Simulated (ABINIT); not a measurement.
# Quasiparticle gap of CaF2 (Fluorite) in ABINIT

Aim: the G0W0 gap of CaF2 (Fluorite) on PBE, step by step.

Program: ABINIT 10.8.3. Level of theory: PBE and many-body steps on it, plane waves. Results are calculated unless marked as measured.

### 1. The starting structure

Symmetry: Fm-3m, No. 225, cubic system. Conventional cell: a = 5.462 Å, b = 5.462 Å, c = 5.462 Å, α = 90.00°, β = 90.00°, γ = 90.00°. Ca has 8 F at 2.37 Å nearest. F has 4 Ca at 2.37 Å nearest. Farther neighbours and most contacts between anions are not listed.

Structure file:

```cif
data_structure
_symmetry_space_group_name_H-M 'P 1'
_symmetry_Int_Tables_number 1
_cell_length_a 3.8622
_cell_length_b 3.8622
_cell_length_c 3.8622
_cell_angle_alpha 60.000
_cell_angle_beta 60.000
_cell_angle_gamma 60.000
_cell_volume 40.74
loop_
_atom_site_label
_atom_site_type_symbol
_atom_site_fract_x
_atom_site_fract_y
_atom_site_fract_z
_atom_site_occupancy
Ca1 Ca 0.00000 0.00000 0.00000 1
F2 F 0.25000 0.25000 0.25000 1
F3 F 0.75000 0.75000 0.75000 1
```

The cell and positions come from the Crystallography Open Database and are kept as given unless a step says otherwise.

### 2. Ground state

This step: ABINIT 10.8.3; DFT, PBE, plane waves, norm-conserving pseudopotentials.

The ground-state density comes first.

File run.abi:

```
acell 3*1.0 Angstrom
rprim 
  -0.000000000000 2.731000000000 2.731000000000
  2.731000000000 0.000000000000 2.731000000000
  2.731000000000 2.731000000000 -0.000000000000
ntypat 2
znucl 20 9
natom 3
typat 1 2 2
xred 
  0.000000000000 0.000000000000 0.000000000000
  0.250000000000 0.250000000000 0.250000000000
  0.750000000000 0.750000000000 0.750000000000
pp_dirpath "pseudos"
pseudos "Ca.upf, F.upf"
ecut 36
ngkpt 6 6 6
nshiftk 1
shiftk 0 0 0
kptopt 1
chksymbreak 0
nband 17
occopt 1
tolvrs 1e-10
nstep 60
prtwf 0
optforces 0
optstress 0
indata_prefix "in"
outdata_prefix "out"
tmpdata_prefix "tmp"
```

Started as:

```bash
$ OMP_NUM_THREADS=1 mpirun -n 8 abinit run.abi > log
```

Numbers of over 12 decimals in the logs are rounded to 6 here.

Log:

```text
.Version 10.8.3 of ABINIT. v10.8.2 released Aug 2026.

 Symmetries : space group Fm -3 m (#225); Bravais cF (face-center cubic)
================================================================================
 Values of the parameters that define the memory need of the present run
     intxc =       0    ionmov =       0      iscf =       7    lmnmax =       6
     lnmax =       6     mgfft =      40  mpssoang =       3    mqgrid =    3001
     natom =       3  nloc_mem =       1    nspden =       1   nspinor =       1
    nsppol =       1      nsym =      48    n1xccc =    2501    ntypat =       2
    occopt =       1   xclevel =       2
-    mband =          17        mffmem =           1         mkmem =           2
       mpw =        2858          nfft =       64000          nkpt =          16
================================================================================
  Rough estimation (10% accuracy) of disk space for files :
================================================================================

--------------------------------------------------------------------------------
------------- Echo of variables that govern the present computation ------------
--------------------------------------------------------------------------------
 -outvars: echo values of preprocessed input variables --------
            acell      1.8897261259E+00  1.8897261259E+00  1.8897261259E+00 Bohr

      chksymbreak           0
             ecut      3.60000000E+01 Hartree
-          fftalg         312

              ixc     -101130
              kpt      0.00000000E+00  0.00000000E+00  0.00000000E+00
                       1.66666667E-01  0.00000000E+00  0.00000000E+00
                       3.33333333E-01  0.00000000E+00  0.00000000E+00
                       5.00000000E-01  0.00000000E+00  0.00000000E+00
                       1.66666667E-01  1.66666667E-01  0.00000000E+00
                       3.33333333E-01  1.66666667E-01  0.00000000E+00
                       5.00000000E-01  1.66666667E-01  0.00000000E+00
                      -3.33333333E-01  1.66666667E-01  0.00000000E+00
                      -1.66666667E-01  1.66666667E-01  0.00000000E+00
   [... 5 further rows ...]
                      -3.33333333E-01  3.33333333E-01  1.66666667E-01
                      -3.33333333E-01  5.00000000E-01  1.66666667E-01
         kptrlatt        6    0    0      0    6    0      0    0    6
          kptrlen      4.37911969E+01
P           mkmem           2
            natom           3
            nband          17
            ngfft          40      40      40
             nkpt          16
            nstep          60
             nsym          48
           ntypat           2
              occ      2.000000  2.000000  2.000000  2.000000  2.000000  2.000000
                       2.000000  2.000000  2.000000  2.000000  2.000000  2.000000
                       0.000000  0.000000  0.000000  0.000000  0.000000
        optforces           0
        optstress           0
            prtwf           0
            rprim     -0.0000000000E+00  2.7310000000E+00  2.7310000000E+00
[...]
spgroup         225

           tolvrs      1.00000000E-10

             xred      0.0000000000E+00  0.0000000000E+00  0.0000000000E+00
[...]
znucl       20.00000    9.00000

================================================================================

 chkinp: Checking input parameters for consistency.

================================================================================
== DATASET  1 ==================================================================
-   mpi_nproc: 8, omp_nthreads: 1 (-1 if OMP is not activated)

--- !DatasetInfo
iteration_state: {dtset: 1, }
dimensions: {natom: 3, nkpt: 16, mband: 17, nsppol: 1, nspinor: 1, nspden: 1, mpw: 2858, }
cutoff_energies: {ecut:  36.0, pawecutdg:  -1.0, }
electrons: {nelect:   2.40000000E+01, charge:   0.00000000E+00, occopt:   1.00000000E+00, tsmear:   1.00000000E-02, }

 Real(R)+Recip(G) space primitive vectors, cartesian coordinates (Bohr,Bohr^-1):
 R(1)=  0.0000000  5.1608420  5.1608420  G(1)= -0.0968834  0.0968834  0.0968834
 R(2)=  5.1608420  0.0000000  5.1608420  G(2)=  0.0968834 -0.0968834  0.0968834
 R(3)=  5.1608420  5.1608420  0.0000000  G(3)=  0.0968834  0.0968834 -0.0968834
 Unit cell volume ucvol=  2.7491073E+02 bohr^3
 Angles (23,13,12)=  6.00000000E+01  6.00000000E+01  6.00000000E+01 degrees

 getcut: wavevector=  0.0000  0.0000  0.0000  ngfft=  40  40  40
         ecut(hartree)=     36.000   => boxcut(ratio)=   2.02912

--- Pseudopotential description ------------------------------------------------
- Ca Generated using ONCVPSP code by D. R. Hamann
- 20.00000  10.00000  171031                  znucl, zion, pspdat
12 -101130 2 -1 1766                          pspcod,pspxc,lmax,lloc,mmax
     nproj     2     2     2
  pspatm : epsatm=   12.33471919
         --- l  ekb(1:nproj) -->
[...]
pspatm: atomic psp has been read  and splines computed

- F Generated using ONCVPSP code by D. R. Hamann
-  9.00000   7.00000  171031                  znucl, zion, pspdat
12 -101130 2 -1 832                           pspcod,pspxc,lmax,lloc,mmax
     nproj     2     2     1
  pspatm : epsatm=    4.87625608
         --- l  ekb(1:nproj) -->
[...]
2   -2.441503
 pspatm: atomic psp has been read  and splines computed

   5.30093553E+02                                ecore*ucvol(ha*bohr**3)
--------------------------------------------------------------------------------

_setup2: Arith. and geom. avg. npw (full set) are    2834.199    2834.169

================================================================================

--- !BeginCycle
iteration_state: {dtset: 1, }
solver: {iscf: 7, nstep: 60, nline: 4, wfoptalg: 0, }
tolerances: {tolvrs: 1.00E-10, }

     iter   Etot(hartree)      deltaE(h)  residm     vres2
 ETOT  1  -88.154865761031    -8.815E+01 8.809E-02 2.741E+02
 ETOT  2  -88.178871974641    -2.401E-02 5.204E-02 3.053E+02
 ETOT  3  -88.283308138808    -1.044E-01 4.889E-03 5.949E+00
 ETOT  4  -88.284721903224    -1.414E-03 2.727E-03 1.712E-01
 ETOT  5  -88.284735409524    -1.351E-05 2.334E-03 1.300E-02
 ETOT  6  -88.284736052256    -6.427E-07 5.783E-03 3.836E-04
 ETOT  7  -88.284736062087    -9.831E-09 1.897E-03 4.369E-06
 ETOT  8  -88.284736063206    -1.119E-09 3.032E-03 6.264E-08
 ETOT  9  -88.284736063219    -1.270E-11 6.302E-04 3.478E-09
 ETOT 10  -88.284736063216     3.126E-12 8.414E-04 4.482E-11

 At SCF step   10       vres2   =  4.48E-11 < tolvrs=  1.00E-10 =>converged.

--- !ResultsGS
iteration_state: {dtset: 1, }
comment   : Summary of ground state results
lattice_vectors:
- [ -0.0000000,   5.1608420,   5.1608420, ]
- [  5.1608420,   0.0000000,   5.1608420, ]
- [  5.1608420,   5.1608420,  -0.0000000, ]
lattice_lengths: [   7.29853,    7.29853,    7.29853, ]
lattice_angles: [ 60.000,  60.000,  60.000, ] # degrees, (23, 13, 12)
lattice_volume:   2.7491073E+02
convergence: {deltae:  3.126E-12, res2:  4.482E-11, residm:  8.414E-04, diffor:  0.000E+00, }
etotal    :  -8.82847361E+01
entropy   :   0.00000000E+00
fermie    :   4.44485800E-02
cartesian_stress_tensor: null
pressure_GPa: null
xred      :
- [  0.0000E+00,   0.0000E+00,   0.0000E+00, Ca]
- [  2.5000E-01,   2.5000E-01,   2.5000E-01,  F]
- [  7.5000E-01,   7.5000E-01,   7.5000E-01,  F]
cartesian_forces: null
force_length_stats: {min: null, max: null, mean: null, }

 Integrated electronic density in atomic spheres:
 ------------------------------------------------
 Atom  Sphere_radius  Integrated_density
[...]
2        2.00000          7.07180361
    3        2.00000          7.07180361
================================================================================

 ----iterations are completed or convergence reached----

 Mean square residual over all n,k,spin=   73.289E-07; max=  84.140E-05
 reduced coordinates (array xred) for    3 atoms
       0.000000000000      0.000000000000      0.000000000000
       0.250000000000      0.250000000000      0.250000000000
       0.750000000000      0.750000000000      0.750000000000
 rms dE/dt=  0.0000E+00; max dE/dt=  0.0000E+00; dE/dt below (all hartree)
    1       0.000000000000      0.000000000000      0.000000000000
    2       0.000000000000      0.000000000000      0.000000000000
    3       0.000000000000      0.000000000000      0.000000000000

 cartesian coordinates (angstrom) at end:
    1      0.000000     0.000000     0.000000
    2      1.365500     1.365500     1.365500
    3      4.096500     4.096500     4.096500
 length scales=  1.889726125908  1.889726125908  1.889726125908 bohr
              =  1.000000000000  1.000000000000  1.000000000000 angstroms
 prteigrs : about to open file out_EIG
 Fermi (or HOMO) energy (hartree) =   0.04445   Average Vxc (hartree)=  -0.35627
 Eigenvalues (hartree) for nkpt=  16  k points:
 kpt#   1, nband= 17, wtk=  0.00463, kpt=  0.0000  0.0000  0.0000 (reduced coord)
  -1.27968   -0.68522   -0.65691   -0.57890   -0.57890   -0.57890   -0.03237   -0.03237
  -0.03237    0.03516    0.03516    0.03516    0.31390    0.38217    0.38217    0.45720
   0.45720
 prteigrs : prtvol=0 or 1, do not print more k-points.

--- !EnergyTerms
iteration_state     : {dtset: 1, }
comment             : Components of total free energy in Hartree
kinetic             :  4.57674087367182E+01
hartree             :  2.24567023832732E+01
xc                  : -1.85392509793916E+01
Ewald energy        : -6.00259886384456E+01
psp_core            :  1.92823882838467E+00
local_psp           : -7.79686075591101E+01
non_local_psp       : -1.90323883464445E+00
total_energy        : -8.82847360632157E+01
total_energy_eV     : -2.40235005264065E+03
band_energy         : -8.70401713979717E+00

== END DATASET(S) ==============================================================
================================================================================

 -outvars: echo values of variables after computation  --------
           etotal     -8.8284736063E+01
            nband          17
             nkpt          16
          spgroup         225
 [... the other variables as echoed above ...]

 Calculation completed.
```

It took 3.8 s on 8 MPI ranks of AMD EPYC 9R45, shared host; peak memory 0.62 GiB.

This step gave:

- total energy: -2402.3501 eV
- gap: 7.332 eV
- k of the valence top: 0.5, 0.5, 0
- k of the conduction bottom: 0, 0, 0
- least direct gap: 7.585 eV

The gap is indirect, with the least direct gap 0.25 eV higher.

(Part 1 of 3 ends here.)

[Paths, hosts, dates, memory and timing lines, banners, echoed tables and standing remarks are left out of the program output.]

[Logs are printed without paths, hosts, clocks, repeated set-up lines and the standing remarks that a program may print on its own settings, such as how far it seeks lower states.]

[Runs of the session that timed out or met a known fault of the program may be left out.]

[Hosts, paths, dates, database ids (printed as entryN), source tags and the programs' standing remarks are cut or masked in the printed files.]

[G0W0 gaps are taken among the corrected bands and points alone; a level outside them can change the order at an edge.]

[Where the unnamed code stands beside ABINIT at settings called matched, ABINIT's density can come from a denser mesh and the files from another edition; pairs whose starting gaps differed by over 0.03 eV were left out, so agreement reads better than it is.]
